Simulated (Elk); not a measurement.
**CeCl3: spin-resolved bands and density of states**

How do the spin channels of CeCl3 fill?

Main program and level: Elk 11.2.3 (patched build); PBE with U = 6.00 eV on Ce f; all-electron APW+lo, Dirac cores, scalar-relativistic bands.

## 1. The structure

It takes space group P6_3/m (No. 176, hexagonal). Conventional cell: a = 7.505 Å, b = 7.505 Å, c = 4.298 Å, α = 90.00°, β = 90.00°, γ = 120.00°. Nearest to Ce lie 9 Cl at 2.92 to 2.96 Å. Nearest to Cl lie 3 Ce at 2.92 to 2.96 Å. Farther neighbours and most contacts between anions are not listed.

As a file:

```cif
data_structure
_symmetry_space_group_name_H-M 'P 1'
_symmetry_Int_Tables_number 1
_cell_length_a 7.5045
_cell_length_b 7.5045
_cell_length_c 4.2980
_cell_angle_alpha 90.000
_cell_angle_beta 90.000
_cell_angle_gamma 120.000
_cell_volume 209.63
loop_
_atom_site_label
_atom_site_type_symbol
_atom_site_fract_x
_atom_site_fract_y
_atom_site_fract_z
_atom_site_occupancy
Ce1 Ce 0.66667 0.33333 0.75000 1
Ce2 Ce 0.33333 0.66667 0.25000 1
Cl3 Cl 0.91462 0.61129 0.25000 1
Cl4 Cl 0.08538 0.38871 0.75000 1
Cl5 Cl 0.61129 0.69666 0.75000 1
Cl6 Cl 0.38871 0.30334 0.25000 1
Cl7 Cl 0.30334 0.91462 0.75000 1
Cl8 Cl 0.69666 0.08538 0.25000 1
```

The cell comes from a database of computed structures and need not be the stable phase.

## 2. Ground-state run

Bands and densities of states are read from a converged potential, so the magnetic state comes first.

This is the lowest of the starts that converged (ferro ++).

The last three numbers of an atom's line are a seed field in its sphere. It points against the wanted moment and shrinks by the factor reducebf each loop.

elk.in

```
tasks
  0
  33
  73

xctype
  20

rgkmax
  7.0

nempty
  8

swidth
  0.003675

reducebf
  0.6

epsengy
  1e-05

maxscl
  100

lmaxi
  3

spinpol
  .true.

sppath
  './'

avec
  14.18150759553 0.00000000000 0.00000000000
  -7.09075379776 12.28154584172 0.00000000000
  0.00000000000 0.00000000000 8.12207578377

atoms
  2
  'Ce.in'
  2
  0.6666666700 0.3333333300 0.7500000000   0.000000 0.000000 -0.100000
  0.3333333300 0.6666666700 0.2500000000   0.000000 0.000000 -0.100000
  'Cl.in'
  6
  0.9146204500 0.6112852300 0.2500000000   0.000000 0.000000 0.000000
  0.0853795500 0.3887147700 0.7500000000   0.000000 0.000000 0.000000
  0.6112852300 0.6966647800 0.7500000000   0.000000 0.000000 0.000000
  0.3887147700 0.3033352200 0.2500000000   0.000000 0.000000 0.000000
  0.3033352200 0.9146204500 0.7500000000   0.000000 0.000000 0.000000
  0.6966647800 0.0853795500 0.2500000000   0.000000 0.000000 0.000000

ngridk
  4 4 6

dft+u
  1 1
  1 3 0.220496 0.000000

plot3d
  0 0 0
  1 0 0
  0 1 0
  0 0 1
  38 38 22
```

The run is started by

```console
$ OMP_NUM_THREADS=8 elk
```

Numbers of over 12 decimals in the logs are rounded to 6 here.

What it wrote:

```text
Warning(init1): few empty states an atom for a second variation :    8.000000000
 they are its basis, with spin, DFT+U, afieldc (12 by default), in Hartree-Fock and RDMFT; 30 and more for pressures
Warning(gndstate): core states of species 1 leak from the muffin-tin :   0.1309408060E-03
Warning(gndstate): forces or DFT+U at lmaxo under 8 : 6
  [figures from our tests cut]: type lmaxo 8 and lmaxapw 10

--- INFO.OUT ---
┌─────────────────────────┐
│ Elk code version 11.2.3 │
└─────────────────────────┘

All units are atomic (Hartree, Bohr, etc.)

┌─────────────────────────────────────────────────┐
│ Ground-state run starting from atomic densities │
└─────────────────────────────────────────────────┘

Lattice vectors :
   14.18150760       0.000000000       0.000000000
  -7.090753798       12.28154584       0.000000000
   0.000000000       0.000000000       8.122075784

Species : 1 (Ce)
 parameters loaded from : Ce.in
 name : cerium
 nuclear charge    :   -58.00000000
 electronic charge :    58.00000000
 atomic mass :    255415.8431
 muffin-tin radius :    2.800000000
 number of radial points in muffin-tin :   1393
 inner part over the whole radius :   0.9900370278E-02
 number on inner part of muffin-tin    :    996
 approximate nuclear radius :   0.9281611070E-04
 number of mesh points to nuclear radius :    506
 atomic positions (lattice), magnetic fields (Cartesian) :
  1 :   0.16666667  0.33333333  0.25000000    0.00000000  0.00000000 -0.10000000
  2 :  -0.16666667 -0.33333333 -0.25000000    0.00000000  0.00000000 -0.10000000

Species : 2 (Cl)
 parameters loaded from : Cl.in
 name : chlorine
 nuclear charge    :   -17.00000000
 electronic charge :    17.00000000
 atomic mass :    64626.86550
 muffin-tin radius :    2.200000000
 number of radial points in muffin-tin :    793
 inner part over the whole radius :   0.9992010025E-02
 number on inner part of muffin-tin    :    555
 approximate nuclear radius :   0.6305718926E-04
 number of mesh points to nuclear radius :    253
 atomic positions (lattice), magnetic fields (Cartesian) :
  1 :   0.41462045 -0.38871477 -0.25000000    0.00000000  0.00000000  0.00000000
  2 :  -0.41462045  0.38871477  0.25000000    0.00000000  0.00000000  0.00000000
  3 :   0.11128523 -0.30333522  0.25000000    0.00000000  0.00000000  0.00000000
  4 :  -0.11128523  0.30333522 -0.25000000    0.00000000  0.00000000  0.00000000
  5 :  -0.19666478 -0.08537955  0.25000000    0.00000000  0.00000000  0.00000000
  6 :   0.19666478  0.08537955 -0.25000000    0.00000000  0.00000000  0.00000000

Total number of atoms per unit cell :    8
Total muffin-tin volume :    451.5180738
 ratio of muffin-tin to unit cell volume :   0.3191777923

Spin treatment :
 spin-polarised
 global magnetic field (Cartesian) :    0.000000000       0.000000000       0.000000000
 collinear magnetisation in z-direction

Number of Bravais lattice symmetries :   24
Number of crystal symmetries         :   12
Crystal has inversion symmetry
Real symmetric eigensolver will be used

k-point grid :      4     4     6
k-point offset :    0.000000000       0.000000000       0.000000000
k-point set is reduced with full crystal symmetry group
Total number of k-points :       16

Muffin-tin radius times maximum |G+k| :    7.000000000
 using average radius
Maximum |G+k| for APW functions       :    2.978723404
Maximum (1/2)|G+k|²                   :    4.436396560
Maximum |G| for potential and density :    12.00000000
Constant for pseudocharge density :    8
 order of it for each species :   15  15
 order of it for pair densities of each species (exact exchange by exxq0 0: 15) :   14   8
Radial integration step length :    1

G-vector grid sizes :     56    56    32
Number of G-vectors :    41299

Maximum angular momentum used for
 APW functions            :    8
 outer part of muffin-tin :    6
 inner part of muffin-tin :    3

Number of empty states         :     64
Total number of valence states :    196
Total number of core states    :    152

Third-order local-orbitals added for an l without core states : T
Total number of local-orbitals :     84

Exchange-correlation functional :     20     0     0
 Perdew-Burke-Ernzerhof, Phys. Rev. Lett. 77, 3865 (1996)
 gradient requirement :    1
 generalised gradient approximation (GGA)

DFT+U calculation
 fully localised limit (FLL)
 see Phys. Rev. B 52, R5467 (1995)
 species : 1 (Ce), l = 3, U =   0.22049600, J =   0.00000000

Smearing type :    3
 Fermi-Dirac
Smearing width :   0.3675000000E-02
Effective electronic temperature (K) :    1160.473216

Mixing type :    3
 Broyden mixing, J. Phys. A: Math. Gen. 17, L317 (1984)

Kohn-Sham potential initialised from atomic data

┌──────────────────────────────┐
│ Self-consistent loop started │
└──────────────────────────────┘

┌─────────────────┐
│ Loop number : 1 │
└─────────────────┘

Energies :
 Fermi                       :     0.158387
 sum of occupied eigenvalues :     -12525.294849286
 electron kinetic            :      21770.978001159
 core electron kinetic       :      21546.096293336
 Coulomb                     :     -41683.940782503
 Coulomb potential           :     -33619.902857084
 nuclear-nuclear             :     -1665.0955606453
 electron-nuclear            :     -46447.073956873
 Hartree                     :      6428.2287350156
 Madelung                    :     -24873.989353961
 xc potential                :     -676.34067991876
 xc effective B-field        :    -0.90537858806574E-02
 external B-field            :      0.000000
 exchange                    :     -577.27550682704
 correlation                 :     -10.408480280789
 DFT+U                       :     0.64950178004868E-03
 electron entropic           :    -0.67340343229835E-02
 total energy                :     -20500.652852985
 (external B-field energy excluded from total)

Density of states at Fermi energy :    150.3824945
 (states/Hartree/unit cell)

Estimated indirect band gap :   0.1093727272E-02
 from k-point 3 to k-point 8
Estimated direct band gap   :   0.2197080267E-02
 at k-point 3

Charges :
 core                        :    152.0000000
 valence                     :    66.00000000
 interstitial                :    13.64605292
 muffin-tins (core leakage)
  species : 1 (Ce)
   atom 1                    :    54.54680658     (  0.1800603192E-03)
   atom 2                    :    54.54680658     (  0.1800603192E-03)
  species : 2 (Cl)
   atom 1                    :    15.87672232     (  0.1491545060E-04)
   atom 2                    :    15.87672232     (  0.1491545060E-04)
   atom 3                    :    15.87672232     (  0.1491545060E-04)
   atom 4                    :    15.87672232     (  0.1491545060E-04)
   atom 5                    :    15.87672232     (  0.1491545060E-04)
   atom 6                    :    15.87672232     (  0.1491545060E-04)
 total in muffin-tins        :    204.3539471
 total calculated charge     :    217.9998629
 total charge                :    218.0000000
 error                       :   0.1371261560E-03

Moments :
 interstitial                :   0.5920978480
 muffin-tins
  species : 1 (Ce)
   atom 1                    :   0.3927903815
   atom 2                    :   0.3927903815
  species : 2 (Cl)
   atom 1                    :   0.8055859856E-02
   atom 2                    :   0.8055859856E-02
   atom 3                    :   0.8055859856E-02
   atom 4                    :   0.8055859856E-02
   atom 5                    :   0.8055859856E-02
   atom 6                    :   0.8055859856E-02
 total in muffin-tins        :   0.8339159222
 total moment                :    1.426013770

[... earlier loops left out ...]

┌──────────────────┐
│ Loop number : 38 │
└──────────────────┘

Energies :
 Fermi                       :     0.157700
 sum of occupied eigenvalues :     -12523.506162144
 electron kinetic            :      21805.823581599
 core electron kinetic       :      21551.841693694
 Coulomb                     :     -41716.413361346
 Coulomb potential           :     -33560.967666269
 nuclear-nuclear             :     -1665.0955606453
 electron-nuclear            :     -46570.848243354
 Hartree                     :      6519.5304426532
 Madelung                    :     -24935.929528212
 xc potential                :     -768.29382209214
 xc effective B-field        :    -0.68255348742941E-01
 external B-field            :      0.000000
 exchange                    :     -579.52994659801
 correlation                 :     -10.434260178771
 DFT+U                       :     0.212540
 electron entropic           :    -0.14700021103463E-09
 total energy                :     -20500.341446974
 (external B-field energy excluded from total)

Density of states at Fermi energy :   0.4724896185E-06
 (states/Hartree/unit cell)

Estimated indirect band gap :   0.1522936211
 from k-point 15 to k-point 5
Estimated direct band gap   :   0.1553976953
 at k-point 15

Charges :
 core                        :    152.0000000
 valence                     :    66.00000000
 interstitial                :    12.88748626
 muffin-tins (core leakage)
  species : 1 (Ce)
   atom 1                    :    55.46131824     (  0.1309408060E-03)
   atom 2                    :    55.46131824     (  0.1309408060E-03)
  species : 2 (Cl)
   atom 1                    :    15.69831287     (  0.1516880690E-04)
   atom 2                    :    15.69831287     (  0.1516880690E-04)
   atom 3                    :    15.69831287     (  0.1516880690E-04)
   atom 4                    :    15.69831287     (  0.1516880690E-04)
   atom 5                    :    15.69831287     (  0.1516880690E-04)
   atom 6                    :    15.69831287     (  0.1516880690E-04)
 total in muffin-tins        :    205.1125137
 total calculated charge     :    217.9999919
 total charge                :    218.0000000
 error                       :   0.8128715820E-05

Moments :
 interstitial                :  -0.4328677783E-01
 muffin-tins
  species : 1 (Ce)
   atom 1                    :  -0.9945871737
   atom 2                    :  -0.9945871737
  species : 2 (Cl)
   atom 1                    :   0.5411177234E-02
   atom 2                    :   0.5411177234E-02
   atom 3                    :   0.5411177234E-02
   atom 4                    :   0.5411177234E-02
   atom 5                    :   0.5411177234E-02
   atom 6                    :   0.5411177234E-02
 total in muffin-tins        :   -1.956707284
 total moment                :   -1.999994062

┌──────────────────────────────┐
│ Self-consistent loop stopped │
└──────────────────────────────┘

Warning : core states of species 1 leak from the muffin-tin :   0.1309408060E-03

Warning : forces or DFT+U at lmaxo under 8 : 6

Wrote STATE.OUT
```

Run time: 4.5 min. Hardware: 8 threads of Arm Neoverse V2, shared host; peak memory 1.4 GiB; 31 min of CPU time.

Spin moment in the muffin-tin sphere by atom:

```
atom  spin moment in the muffin-tin sphere (μB)
 Ce1                                     -0.995
 Ce2                                     -0.995
 Cl3                                      0.005
 Cl4                                      0.005
 Cl5                                      0.005
 Cl6                                      0.005
 Cl7                                      0.005
 Cl8                                      0.005
```

Read from the output:

```yaml
density_of_states_at_the_fermi_level: 1.74e-8 states/eV/cell
moment_between_the_spheres: -0.04329 μB
magnetization: -2.000 μB
final_state: ferromagnetic
```

The seeded moments ended reversed as a whole, which leaves the pattern as it was.

## 3. Bands and density of states

The potential is kept. Point names follow a standard table for this cell's lattice and can differ from other conventions. The density of states is interpolated from the levels on the mesh (so its value at the Fermi level can differ from the smeared one of the ground-state run), and the bands are solved anew along a path of special points.

elk.in: that of step 2 with these lines changed.

```diff
@@ -1,5 +1,5 @@
 tasks
-  0
-  33
-  73
+  10
+  20
+  15
 
@@ -44,4 +44,4 @@
   2
-  0.6666666700 0.3333333300 0.7500000000   0.000000 0.000000 -0.100000
-  0.3333333300 0.6666666700 0.2500000000   0.000000 0.000000 -0.100000
+  0.6666666700 0.3333333300 0.7500000000   0.000000 0.000000 -0.000100
+  0.3333333300 0.6666666700 0.2500000000   0.000000 0.000000 -0.000100
   'Cl.in'
@@ -62,7 +62,14 @@
 
-plot3d
-  0 0 0
-  1 0 0
-  0 1 0
-  0 0 1
-  38 38 22
+wplot
+  300 60 1
+  -0.35000 0.25000
+
+plot1d
+  7 84
+  0.00000000 0.00000000 0.00000000
+  0.50000000 0.00000000 0.00000000
+  0.33333333 0.33333333 0.00000000
+  0.00000000 0.00000000 0.00000000
+  0.00000000 0.00000000 0.50000000
+  0.50000000 0.00000000 0.50000000
+  0.33333333 0.33333333 0.50000000
```

The run is started by

```console
$ OMP_NUM_THREADS=8 elk
```

What it wrote:

```text
┌─────────────────────────────────┐
│ Elk code version 11.2.3 started │
└─────────────────────────────────┘

Info(readinput): the functional depends on the density's gradient
 muffin-tin radial points multiplied by    2.00000
 (not where nrmtscf is given)

┌───────────────────┐
│ Current task : 10 │
└───────────────────┘

Info(findsymcrys): atomic basis shift (lattice) :
  0.5000000000       0.000000000      0.5000000000
See GEOMETRY.OUT for new atomic positions

Info(writedos):
 Total density of states written to TDOS.OUT

 Partial density of states written to PDOS_Sss_Aaaaa.OUT
 for all species and atoms

 Spin-quantisation axis :    0.000000000       0.000000000       1.000000000

 Eigenvalues of a random matrix symmetrised with the site
 symmetries in the Yₗₘ basis written to ELMIREP.OUT for all
 species and atoms. Degenerate eigenvalues correspond to
 irreducible representations of each site symmetry group

 Interstitial density of states written to IDOS.OUT

 Fermi energy is at zero in plots

 DOS units are states/Hartree/unit cell

┌───────────────────┐
│ Current task : 20 │
└───────────────────┘

Info(bandstr):
 Band structure plot written to BAND.OUT

 Fermi energy is at zero in plot

 Vertex location lines written to BANDLINES.OUT

┌───────────────────┐
│ Current task : 15 │
└───────────────────┘

Warning(init1): few empty states an atom for a second variation :    8.000000000
 they are its basis, with spin, DFT+U, afieldc (12 by default), in Hartree-Fock and RDMFT; 30 and more for pressures

Info(writelsj):
 muffin-tin L, S and J expectation values written to LSJ.OUT

┌──────────────────┐
│ Elk code stopped │
└──────────────────┘
```

Run time: 46 s. Hardware: 8 threads; peak memory 1.9 GiB.

The electronic bands at the labelled points (eV, zero at the Fermi level; # counts the bands kept):

```
          point  up #16  up #17  up #18  up #19  down #19  down #20  down #21  down #22
              Γ   -2.39   -2.28   -2.28    2.15     -2.29     -2.29      2.10      2.35
        halfway   -2.54   -2.53   -2.30    2.31     -2.41     -2.28      2.23      2.29
              M   -2.84   -2.53   -2.26    2.45     -2.45     -2.23      2.25      2.28
0.44 of the way   -2.75   -2.48   -2.29    2.47     -2.45     -2.28      2.25      2.31
              K   -2.64   -2.39   -2.39    2.51     -2.39     -2.39      2.25      2.33
        halfway   -2.58   -2.46   -2.32    2.34     -2.36     -2.33      2.25      2.31
              Γ   -2.39   -2.28   -2.28    2.15     -2.29     -2.29      2.10      2.35
0.48 of the way   -2.82   -2.53   -2.53    2.26     -2.33     -2.29      2.10      2.25
              A   -2.73   -2.73   -2.73    2.43     -2.26     -2.26      2.18      2.18
        halfway   -2.74   -2.64   -2.64    2.42     -2.16     -2.16      2.17      2.20
              L   -2.69   -2.51   -2.51    2.43     -2.05     -2.05      2.17      2.21
0.44 of the way   -2.67   -2.52   -2.52    2.43     -2.05     -2.05      2.18      2.22
              H   -2.62   -2.55   -2.55    2.43     -2.05     -2.05      2.18      2.22
```

The density of states has structure finer than the step of the table below, so its rows give means over 0.5 eV, whole bins alone (the curve runs from -9.52 to 6.75 eV). Peaks (eV: height): up 2.72: 21.0, 3.21: 16.0, 4.08: 14.8, 4.95: 11.5; down -3.43: 10.6, 2.39: 22.3, 2.78: 20.8, 3.92: 15.0; Ce1 f up 2.72: 8.56, 3.21: 5.49, 4.14: 4.64, 4.95: 4.90; Ce1 f down -2.18: 1.62, 2.39: 9.51, 2.78: 8.08, 3.86: 4.38; Cl3 p up -3.70: 0.881, -3.37: 1.08, -3.05: 1.18, -2.72: 0.999.

Table of density of states by energy, zero at the Fermi level; means over each step; values in states/eV/cell:

```
energy (eV)      up   down  Ce1 f up  Ce1 f down  Cl3 p up  Cl3 p down
       -6.0       0      0         0           0         0           0
       -5.5    1.43   1.70    9.9e-4     0.00250     0.133       0.158
       -5.0    4.92   4.80   0.00443     0.00974     0.467       0.451
       -4.5    5.52   5.55    0.0104      0.0259     0.553       0.555
       -4.0    4.97   5.25    0.0162      0.0620     0.532       0.551
       -3.5    6.91   6.95    0.0282       0.182     0.777       0.747
       -3.0    6.05   7.30    0.0231       0.450     0.723       0.759
       -2.5    6.16   5.85    0.0189       0.709     0.768       0.553
       -2.0  0.0427   2.59    5.4e-5       0.614   0.00556       0.173
       -1.5       0      0         0           0         0           0
       -1.0       0      0         0           0         0           0
       -0.5       0      0         0           0         0           0
        0.0       0      0         0           0         0           0
        0.5       0      0         0           0         0           0
        1.0       0      0         0           0         0           0
        1.5       0      0         0           0         0           0
        2.0  0.0729   3.00   0.00778        1.16    9.1e-4     0.00859
        2.5    9.18   13.7      3.46        5.44    0.0223      0.0284
        3.0    12.0   8.43      3.95        2.47    0.0359      0.0252
        3.5    7.70   7.26      1.73       0.657    0.0512      0.0928
        4.0    10.1   8.08      2.16        1.75     0.108       0.102
        4.5    4.70   3.52     0.310      0.0471     0.102      0.0908
        5.0    4.30  0.104      1.71      2.4e-4    0.0215      9.5e-4
        5.5   0.254  0.265    0.0181      9.6e-4   0.00307     0.00359
        6.0   0.511  0.521    0.0144     0.00260   0.00838     0.00872
```

## 4. Results

```
state          : ferromagnetic
largest moment : 0.995 μB
```

In words: Right at the Fermi level (the table gives means over its steps) the density of states is 0 states/eV a cell for spin up and 0 for spin down: a gap in both channels. Within the window shown, the centres of the Ce1 f states of the two spins lie 1.4 eV apart, a rough measure of the splitting of the spins, to which the U adds. The state is the lowest of the starts that converged. These are Kohn–Sham levels without spin–orbit coupling. Open f shells have many stationary orbital fillings, so the state need not be the lowest, and spin-only moments miss the orbital part. With a GGA and lmaxo under 10 this build's totals carry angular errors that reach some ten meV an atom in oxides, so smaller differences are in doubt.

[Logs and program files are shortened in this print: banners, set-up blocks, solver, clock and traceback lines can be left out without a mark of their own.]

[Logs are printed without paths, hosts, clocks, repeated set-up lines and the standing remarks that a program may print on its own settings, such as how far it seeks lower states.]

[Hosts, paths, dates, database ids (printed as entryN), source tags and the programs' standing remarks are cut or masked in the printed files.]

[Where a cell is said to come from a database of computed structures, the database is the Materials Project.]
